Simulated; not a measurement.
# A failed many-body run on AgCl (Fm-3m)

A first try at the G0W0 gap of AgCl (Fm-3m), what the program said, and an input that works.

Method: G0W0 on PBE, plane waves, PAW.

In doubt: one-shot GW on d or f shells is unsure, so the values of those runs are not to be relied on.

## (1) Set-up

Symmetry: Fm-3m, No. 225, cubic system. Conventional cell: a = 5.545 Å, b = 5.545 Å, c = 5.545 Å, α = 90.00°, β = 90.00°, γ = 90.00°. Ag has 6 Cl at 2.77 Å nearest. Cl has 6 Ag at 2.77 Å nearest. Farther neighbours and most contacts between anions are not listed.

The cell and positions are those that the Materials Project relaxed with its own functionals (PBE, PBE+U or r2SCAN), kept fixed. The default PAW set here is soft_2. Its files were made with PBE.

## (2) First try

input.yaml reads:

```yaml
crystal:
  lattice:
    - [0.0, 2.7726629968, 2.7726629968]
    - [2.7726629968, 0.0, 2.7726629968]
    - [2.7726629968, 2.7726629968, 0.0]
  atoms:
    - { symbol: Ag, position: [0.0, 0.0, 0.0] }
    - { symbol: Cl, position: [0.5, 0.5, 0.5] }
kpoints:
  mp_grid: { grid: [4, 4, 4] }
hamiltonian:
  xc: pbe
scf:
  occupations: { method: fixed }
gw:
  n_empty_bands: 44
  ecut_chi: 2
  qp_bands: [v2, c2]
  qp_kpoints: band_edges
  screening: { model: contour_deformation }
```

Run with:

```
> dft run input.yaml --threads 3 --pin off --max-ram 92160MiB --backend cuda --events-out ev --progress --plain --runs-dir out --devices 1 --max-vram 13GiB
```

Numbers of over 12 decimals in the logs are rounded to 6 here.

The log of the run:

```text
GPUs: using 1 of 1 available (devices: 1).
Engine: dft, x86_64-unknown-linux-gnu
Pseudopotentials: kind: paw
Pseudopotential: Ag, paw, valence charge 19, recommended cutoff 420 eV (normal), Ag.paw
Pseudopotential: Cl, paw, valence charge 7, recommended cutoff 420 eV (normal), Cl.paw
Functional definition: PBE
  parameter kappa = 0.804
  parameter beta = 0.066725
  exchange = pbe_x(kappa = kappa, mu = beta*pi^2/3)
  correlation = pbe_c(beta = beta)
device memory: the entry about to start is reckoned to put 0.8 GiB on a device that reports 32.6 GiB free (of which the cap on the GPU budget leaves the run 13.0 GiB)
GPU FFT provider: cuFFT
GPU libraries: cuBLAS 13.8.2, cuFFT 12.4.0, cuSOLVER 12.3.4
Crystal: 2 atoms, lattice volume = 42.631 Å³
Basis set: ecut = 420 eV, 869 PW (Γ)
Bands: 17, of which v1, the nominal top of the filled ones, is band 13 counted from 1 (12 counted from 0)
Symmetry: 48 space group operations
Space group: Fm-3m (ITA 225), of the structure as read, at distance tolerance 3.5e-5 Å
k-points: 8 of 64
Non-local potential: Ag, projectors of the file, l = 0: 3, l = 1: 2, l = 2: 2, l = 3: 1
Non-local potential: Cl, projectors of the file, l = 0: 2, l = 1: 2, l = 2: 2
PAW form: soft (Blöchl's): semilocal exchange-correlation on the pseudo side does not see the compensation charge
PAW one-centre angular grid: Ag, 590 points (default); XC on 64 Gauss nodes
PAW one-centre angular grid: Cl, 110 points (default); XC on 64 Gauss nodes
Initial density: superposition of atomic densities (neutral atoms: chi_scale 0, normalization atom), corrected by the library's trained network
Initial wavefunctions: pseudopotential atomic-orbital guess
GPU buffer pool allocated for 19683 grid points (all kernels)
GPU transforms: local potential and band sums: pruned to the plane-wave sphere, on 25×27×27
Functional: x = pbe(κ = 0.804, μ = 0.219515), c = pbe(β = 0.066725)
SCF iter   1: F=—  HF=-8670.877770 eV  |F-HF|=—  |Δ(HF+E_count)|=         —  Δρ=6.63e-4  dr2=1.93e-4  ethr=1.77e-3  ⟨swp⟩=4.6  Hψ=550  notcnv=0  defer=10
preconditioner: auto → none  [insulator: Δε(μ)=0.906 eV  Ē_g=10.939 eV  n_scr=14 (ndim 8)  ℏωp=24.1 eV  f_vac=0.036  ε∞_Penn≈5.9]
SCF iter   2: F=—  HF=-8670.878522 eV  |F-HF|=—  |Δ(HF+E_count)|=   7.52e-4  Δρ=2.62e-4  dr2=2.23e-5  ethr=7.40e-7  ⟨swp⟩=3.0  Hψ=369  notcnv=0  defer=13
SCF iter   3: F=—  HF=-8670.878527 eV  |F-HF|=—  |Δ(HF+E_count)|=   5.99e-6  Δρ=1.39e-4  dr2=3.03e-6  ethr=8.59e-8  ⟨swp⟩=2.0  Hψ=200  notcnv=0  defer=5
SCF iter   4: F=—  HF=-8670.878538 eV  |F-HF|=—  |Δ(HF+E_count)|=   1.07e-5  Δρ=9.33e-5  dr2=3.22e-6  ethr=1.17e-8  ⟨swp⟩=2.0  Hψ=240  notcnv=0  defer=13
SCF iter   5: F=—  HF=-8670.878537 eV  |F-HF|=—  |Δ(HF+E_count)|=   8.88e-7  Δρ=2.83e-5  dr2=2.88e-7  ethr=1.17e-8  ⟨swp⟩=2.6  Hψ=214  notcnv=0  defer=13
SCF iter   6: F=-8670.878537 eV  HF=-8670.878537 eV  |F-HF|=9.20e-10  |Δ(HF+E_count)|=   7.40e-8  Δρ=3.45e-6  dr2=3.77e-9  ethr=3.85e-10  ⟨swp⟩=5.8  Hψ=507  notcnv=0
SCF 1 converged in 6 iterations: F = -8670.878537 eV  dr2 = 3.77e-9
[...]
device memory: the entry about to start is reckoned to put 1.2 GiB on a device that reports 32.6 GiB free (of which the cap on the GPU budget leaves the run 13.0 GiB)
NSCF: frozen V_eff on 8 k-points
[...]
device memory: the entry about to start is reckoned to put 1.2 GiB on a device that reports 32.6 GiB free (of which the cap on the GPU budget leaves the run 13.0 GiB)
NSCF: frozen V_eff on 8 k-points
G₀W₀ screening: q 1/8
[... further progress lines ...]
device memory: the entry about to start is reckoned to put 0.3 GiB on a device that reports 32.5 GiB free (of which the cap on the GPU budget leaves the run 13.0 GiB)
NSCF: frozen V_eff on 1 k-points
SCF converged after 6 iterations
Free energy (F): -8670.878537 eV
Harris-Foulkes:  -8670.878537 eV  (|F-HF|=9.20e-10)
Internal energy: -8670.878537 eV  (E = F + TS)
E sigma→0 (E₀):  -8670.878537 eV
Fermi energy:    8.119699 eV
--- Per-component energies (eV) ---
  E_band       = -358.117294
  E_kinetic    = 689.510078
  E_local      = -3210.012770  (includes V_loc(G=0)·N_el)
  E_nonlocal   = 112.654967
  E_hartree    = 1408.949931
  E_xc         = -290.102473
  E_vxc        = -354.338026  (∫ρ·V_xc dr)
  E_paw        = -4564.878434  (= ΣΔE_a)
  E_vpaw       = -413.835762  (= ΣTr[D̂ρ^β])
  E_aug_tail   = 0.000408  (compensation charges beyond the density's cutoff)
  E_ewald      = -2817.000242
  E_smearing   = -0.000000  (= −TS)
  E_closure    = -0.000000  (closes the sum)
  Σ components = -8670.878537   (vs F -8670.878537, Δ=0.00e0)
--- Band table (eV; the first three rows and the last of 8) ---
  k-point 0: bands = [... 9 lower, 5.7119, 5.8030, 5.8030, 5.8030, 9.0275, 18.8136, 18.8136, 18.8136]
  k-point 1: bands = [... 9 lower, 5.8506, 6.1103, 7.3183, 7.3183, 11.0574, 15.8995, 17.2364, 17.2364]
  k-point 2: bands = [... 9 lower, 6.0373, 6.3520, 8.1197, 8.1197, 12.3499, 14.6603, 15.7245, 15.7245]
  k-point 7: bands = [... 9 lower, 6.1246, 6.1561, 6.1567, 6.9376, 12.3096, 15.9826, 15.9826, 16.1006]
--- G₀W₀: contour deformation, 7 samples at zero and on the imaginary axis and 3 off it, 64 q-points, 44 empty bands' worth ---
  eigenvalues of the whole cell's RPA ε∞ on this k-mesh (on a slab, of 1 + 4πα/V) = 5.7165, 5.7165, 5.7165; static W/v taken at q = 0 is 0.174932
  bands read: the sum over 57 bands ends inside a degenerate multiplet in 3 slots, whose members it reads at an even weight; the widest, k=0: bands 56 to 58 (counted from 1) at 2/3 each
  gw.qp_kpoints: band_edges: 8 of 8 stored k-points solved, in 2 passes; an edge of the gap read off the rows below is read off those points alone
  `?` marks the rows in doubt; gw_qp.tsv's column doubts and the gw_qp event give each row's grounds
    ik  band        ε_KS         Σx   Σc(E_QP)       V_xc       Z   E_QP_lin       E_QP  E_QP is
     0    12      5.8030   -21.0167     2.5090   -16.8659  0.8764     4.1181     4.1612  root
     0    13      5.8030   -21.0167     2.5090   -16.8659  0.8764     4.1181     4.1612  root
     0    14      9.0275    -8.1385    -2.2160   -12.4492  0.8885    11.1757    11.1223  root
     0    15     18.8136    -7.9379    -2.8909   -13.3420  0.8696    21.4251    21.3268  root
     1    12      7.3183   -29.0390     2.6539   -24.0374  0.8795     4.8705     4.9706  root ?
     1    13      7.3183   -29.0390     2.6539   -24.0374  0.8795     4.8705     4.9706  root ?
     1    14     11.0574    -9.1844    -2.4345   -13.6427  0.8829    13.1441    13.0812  root
     1    15     15.8995    -6.9361    -2.8058   -12.1010  0.8736    18.3453    18.2587  root
     2    12      8.1197   -30.3935     2.5747   -25.5314  0.8825     5.7487     5.8323  root
     2    13      8.1197   -30.3935     2.5747   -25.5314  0.8825     5.7487     5.8323  root
     2    14     12.3499    -5.6890    -2.3992    -9.9372  0.8864    14.2432    14.1989  root
     2    15     14.6603    -9.9809    -3.1373   -16.1619  0.8534    17.7850    17.7041  root
     3    12      6.3522   -31.3212     2.9697   -25.4585  0.8759     3.2720     3.4593  root ?
     3    13      6.7835   -30.1939     2.7443   -24.9282  0.8742     4.1457     4.2621  root ?
     3    14     11.5444   -11.1818    -2.4316   -15.6107  0.8799    13.5877    13.5418  root
     3    15     15.4953    -6.4412    -2.7825   -11.6956  0.8742    18.0413    17.9672  root
     4    12      7.0778   -31.3995     2.8466   -25.8209  0.8768     4.1922     4.3458  root ?
     4    13      7.1508   -30.1458     2.7684   -24.8274  0.8777     4.4727     4.6009  root ?
     4    14     12.1006    -8.4176    -2.6498   -13.5199  0.8815    14.6628    14.5531  root ?
     4    15     14.6797    -7.3330    -2.6613   -12.1038  0.8777    16.8556    16.7892  root
     5    12      6.4817   -32.2069     3.0283   -26.2805  0.8721     3.3916     3.5835  root ?
     5    13      8.0472   -30.4447     2.5615   -25.5346  0.8826     5.6097     5.6986  root
     5    14     13.0782    -9.8318    -2.7443   -14.8878  0.8729    15.4843    15.3899  root
     5    15     14.0958    -6.5587    -2.6816   -11.6005  0.8768    16.5472    16.4560  root
     6    12      6.1564   -35.4850     3.2612   -28.7073  0.8738     2.3523     2.6399  root ?
     6    13      6.2424   -35.5818     3.3126   -28.7569  0.8713     2.4277     2.7301  root ?
     6    14     10.4909    -7.5875    -2.4651   -12.4764  0.8874    12.9993    12.9148  root
     6    15     16.0808    -8.9904    -2.6296   -13.3971  0.8771    17.9017    17.8580  root
     7    12      6.1567   -35.4864     3.2616   -28.7085  0.8738     2.3525     2.6404  root ?
     7    13      6.9376   -30.3084     2.7557   -25.0052  0.8752     4.2720     4.3901  root ?
     7    14     12.3096   -10.1127    -2.6227   -15.1240  0.8784    14.7838    14.6983  root
     7    15     15.9826    -7.4956    -2.7691   -12.4646  0.8718    18.2465    18.1826  root
```

The job ended after 5.8 s (1 × NVIDIA H100 80GB HBM3 (shared by 6 runs) with 3 threads of AMD EPYC 7R13 (Zen 3), shared host; peak memory 0.99 GiB; 7.4 s of CPU time).

**Diagnosis.**

The run ended normally, though the input holds a fault or crude settings.

The fault: screening cutoff of a few eV. Such a cutoff keeps only a few plane waves in the dielectric matrix, so local fields and the Coulomb hole are lost.

It printed a gap of 5.29 eV, which is an artefact of the settings.

## (3) A better input

G0W0 replaces the xc potential by the self-energy, built once from these orbitals. Only a window of levels is corrected, while the sums run over the empty bands that the input names.

Changes to input.yaml since step 2:

```diff
@@ -9,3 +9,3 @@
 kpoints:
-  mp_grid: { grid: [4, 4, 4] }
+  mp_grid: { grid: [6, 6, 6] }
 hamiltonian:
@@ -15,4 +15,4 @@
 gw:
-  n_empty_bands: 44
-  ecut_chi: 2
+  n_empty_bands: 177
+  ecut_chi: 150
   qp_bands: [v2, c2]
```

The log of the run:

```text
GPUs: using 1 of 1 available (devices: 1).
[...]
GPU FFT provider: cuFFT
GPU libraries: cuBLAS 13.8.2, cuFFT 12.4.0, cuSOLVER 12.3.4
Crystal: 2 atoms, lattice volume = 42.631 Å³
Basis set: ecut = 420 eV, 869 PW (Γ)
Bands: 17, of which v1, the nominal top of the filled ones, is band 13 counted from 1 (12 counted from 0)
[... 1 set-up line as in the run before ...]
[...]
k-points: 16 of 216
[...]
GPU buffer pool allocated for 19683 grid points (all kernels)
[...]
SCF iter   1: F=—  HF=-8670.889781 eV  |F-HF|=—  |Δ(HF+E_count)|=         —  Δρ=5.66e-4  dr2=8.36e-5  ethr=1.77e-3  ⟨swp⟩=4.0  Hψ=1136  notcnv=0  defer=27
[...]
SCF iter   6: F=-8670.890463 eV  HF=-8670.890463 eV  |F-HF|=9.72e-9  |Δ(HF+E_count)|=   7.46e-8  Δρ=6.54e-6  dr2=1.56e-8  ethr=5.24e-11  ⟨swp⟩=4.3  Hψ=1119  notcnv=0
SCF 1 converged in 6 iterations: F = -8670.890463 eV  dr2 = 1.56e-8
[...]
0    12      5.7925   -20.9513     3.1489   -16.8671  0.7352     4.8376     4.8572  root
     0    13      5.7925   -20.9513     3.1489   -16.8671  0.7352     4.8376     4.8572  root
     0    14      9.0237    -8.2955    -3.9408   -12.4499  0.8115     9.2377     9.2373  root
     0    15     18.8090    -7.9503    -4.8279   -13.3447  0.7704    19.3818    19.3755  root
     1    12      6.8147   -28.3261     4.0685   -23.2552  0.7435     5.7881     5.8123  root
     1    13      6.8147   -28.3261     4.0685   -23.2552  0.7435     5.7881     5.8123  root
     1    14     10.1610    -9.3383    -3.9173   -13.5239  0.8020    10.4301    10.4294  root
     1    15     16.9456    -6.8441    -4.7097   -11.9394  0.7808    17.3338    17.3312  root
[...]
12    12      6.1547   -35.4778     5.5789   -28.7091  0.7331     4.9254     4.9649  root
    12    13      6.2396   -35.5673     5.6738   -28.7568  0.7240     5.0612     5.1029  root
    12    14     10.4893    -7.6519    -4.3999   -12.4782  0.8088    10.9176    10.9157  root
    12    15     16.0766    -9.0092    -4.0169   -13.4017  0.7976    16.4539    16.4522  root
[key lines of the parts left out:]
SCF converged after 6 iterations
Free energy (F): -8670.890463 eV
Fermi energy:    8.112652 eV
```

Elapsed: 25 s, on 1 × NVIDIA H100 80GB HBM3 (shared by 6 runs) with 3 threads; peak memory 1.2 GiB; 30 s of CPU time.

This step gave:

- bands summed: 190
- RPA ε∞ on this mesh (eigenvalues): 4.959, 4.959, 4.959
- plane waves in the screening matrix: 169
- q-points in the mesh: 216
- G0W0 gap on the mesh: 2.062 eV
- k of the valence top: 0, 0, -0.5
- k of the conduction bottom: 0, 0, 0
- starting gap on the mesh: 0.9111 eV
- Z at the valence top: 0.7599
- Z at the conduction bottom: 0.8115
- least direct G0W0 gap on the computed points: 4.380 eV

The gap on the mesh goes from 0.91 eV to 2.06 eV, a correction of +1.15 eV. Between the two edge states, bare exchange in place of the xc potential would open the gap by 8.95 eV, and correlation takes back 7.80 eV.

## (4) Outcome

| Property | Result |
| --- | --- |
| first try | converged after 5.8 s |
| better run | G0W0 gap on the mesh 2.06 eV (6×6×6 mesh, 177 empty bands, screening to 150 eV) |

In words: The second run differs in: mesh, empty bands and screening cutoff (eV). Bands and cutoff are finite, so the gap is not at the basis limit. The miss can reach some tenths of an eV and take either sign; the mesh is an error of its own. The 6×6×6 mesh is coarse for this cell (its supercell is 24 Å along the shortest edge). The RPA ε∞ on it, from the PBE start, is 4.96; such meshes misread the long-range screening, most where the gap is narrow. A d shell, filled or nearly so, lies near the gap. One-shot GW converges very slowly in bands there, not always from below, and on a semilocal start the gap tends to come out low; starts rich in exact exchange can overshoot instead. The many-body steps are scalar-relativistic: spin-orbit coupling is not in them.

[Paths, hosts, dates, memory and timing lines, banners, echoed tables and standing remarks are left out of the program output.]

[Logs are printed without paths, hosts, clocks, repeated set-up lines and the standing remarks that a program may print on its own settings, such as how far it seeks lower states.]

[Runs of the session that timed out or met a known fault of the program may be left out.]

[Cells called generated may have been cut or substituted from an entry of the Crystallography Open Database or the Materials Project.]

[Hosts, paths, dates, database ids (printed as entryN), source tags and the programs' standing remarks are cut or masked in the printed files.]
